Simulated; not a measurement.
# AlP (F-43m): ε∞ along the axis against strain, fitted and tested on a withheld row

The database entry behind the starting cell differs from later determinations by our own check (0.1 to 0.3 % short, probably kX units), so it need not match the best structure at ambient conditions.

System: AlP (F-43m), 1 Al and 1 P in the cell. From the study “AlP (F-43m): modes against biaxial strain in the (001) plane”.

Method: DFT PBE, scalar-relativistic, plane waves, PAW; PAW set soft_1. Settings shared by all rows: cutoff 420 eV. Only the zone centre was solved, so an instability at another wavevector cannot show here.

Stress is positive in compression; energies are extrapolated to zero smearing, and E0 is that at rest; the axis is the normal of the plane; the edges not held and the atoms are relaxed in each cell.

Computed values, one withheld:

| strain (%) | ε∞ along the axis |
| --- | --- |
| -4 | ? |
| -3 | 8.3478 |
| -2 | 8.2554 |
| -1 | 8.1792 |
| 0 | 8.1193 |
| 1 | 8.0761 |
| 2 | 8.0494 |
| 3 | 8.0401 |
| 4 | 8.0489 |

**Question.** Fit the rows given and predict the ε∞ along the axis at strain = -4 %.

**Law.** No simple law fixes how ε∞ follows the strain; it is smooth while the state stays the same, so a cubic is fitted. In symbols, ε∞ = c0 + c1 x + c2 x² + c3 x³, x in %.

**Fit.** Least squares on 8 rows gives c0 = 8.11926, c1 = -0.051745, c2 = 0.0083056 and c3 = 5.6566e-5.

| strain (%) | computed | fit | computed − fit |
| --- | --- | --- | --- |
| -3 | 8.3478 | 8.34772 | 0.00008 |
| -2 | 8.2554 | 8.25552 | -0.00012 |
| -1 | 8.1792 | 8.17925 | -0.00005 |
| 0 | 8.1193 | 8.11926 | 0.00004 |
| 1 | 8.0761 | 8.07588 | 0.00022 |
| 2 | 8.0494 | 8.04944 | -0.00004 |
| 3 | 8.0401 | 8.04030 | -0.00020 |
| 4 | 8.0489 | 8.04879 | 0.00011 |

At zero strain ε∞ changes by -0.637 % for each percent of strain.

**Prediction.** At strain = -4 % the law predicts 8.45551. The computed value is 8.4564, 0.00089 above the prediction (under 0.1 % of it). The row lies beyond the fitted rows, so this is an extrapolation. The miss is 7 times the rms residual of the fit, 0.00013.

Measured cost of this study's runs, whether or not they are used above (PBE, AlP, 2 atoms, cutoff 420 eV), all on 4 threads of Arm Neoverse V1, shared host:

| run | k-mesh | runs | wall time |
| --- | --- | --- | --- |
| cell relaxation | 8×8×8 | 1 | 1.8 s |
| cell relaxation | 12×12×12 | 9 | 1.9 to 7.4 s each |
| DFPT phonons | 12×12×12 | 9 | 17 to 62 s each |

[Hosts, paths, dates, database ids (printed as entryN), source tags and the programs' standing remarks are cut or masked in the printed files.]
